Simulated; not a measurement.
### CoSi2 (Fm-3m): phonon-mediated transition temperature

It takes space group Fm-3m (No. 225, cubic). Conventional cell: a = 5.360 Å, b = 5.360 Å, c = 5.360 Å, α = 90.00°, β = 90.00°, γ = 90.00°. Co has 8 Si at 2.32 Å nearest. Nearest to Si lie 4 Co at 2.32 Å. Farther neighbours are not listed.

```xyz
3
Lattice="0.0000 2.6798 2.6798 2.6798 0.0000 2.6798 2.6798 2.6798 0.0000" Properties=species:S:1:pos:R:3 pbc="T T T"
Co    0.0000    0.0000    0.0000
Si    1.3399    1.3399    1.3399
Si    4.0197    4.0197    4.0197
```

```yaml
method: DFT PBE, scalar-relativistic, plane waves, PAW
program: unnamed code
settings_of_one_run: cutoff 420 eV, 9×9×9 k-mesh, Methfessel-Paxton occupations, smearing width 0.2 eV, 16×16×16 scattering mesh, 3×3×3 q-mesh
cost: 6 runs, 3.7 min in all on 8 threads of Arm Neoverse V2, shared host (the runs of this entry)
notes: This run has no spin polarisation, although Co can carry a moment. The program’s warnings: eigensolver not converged. The resistivity is not converged: the component that moves most changes by 12 % between the two finest meshes at 300 K. By the run’s own test λ is not converged in the fine mesh: it moves by 6 % between the two finest. The run’s transport test calls it not converged in the mesh; ρ(300 K) moves by 12 % in the component that moves most. μ* is a typed number, phonons are harmonic, and spin fluctuations are left out; at μ* = 0.13 McMillan’s formula turns 1 % in λ into about 7.8 % in Tc.
meshes: q 3×3×3, k 9×9×9, scattering 16×16×16
coupling_constant_lambda: 0.397
log_mean_phonon_energy_omega_log: 25.3 meV
allen_dynes_tc_at_mu_star_0p1: 1.21 K
allen_dynes_tc_at_mu_star_0p13: 0.516 K
anisotropic_eliashberg_tc_at_mu_star_0p1: 1.17 K
anisotropic_eliashberg_tc_at_mu_star_0p13: 0.519 K
```

In the last run (PBE, q 3×3×3, k 9×9×9, scattering 16×16×16), with λ = 0.40 and ħω_log = 25.3 meV, Tc at μ* = 0.13 is 0.51 K by McMillan's formula, 0.52 K by Allen and Dynes's and 0.52 K by the anisotropic Eliashberg equations. Raising μ* from 0.10 to 0.16 lowers the Allen–Dynes value from 1.2 to 0.16 K.

[Logs are printed without paths, hosts, clocks, repeated set-up lines and the standing remarks that a program may print on its own settings, such as how far it seeks lower states.]

[Hosts, paths, dates, database ids (printed as entryN), source tags and the programs' standing remarks are cut or masked in the printed files.]
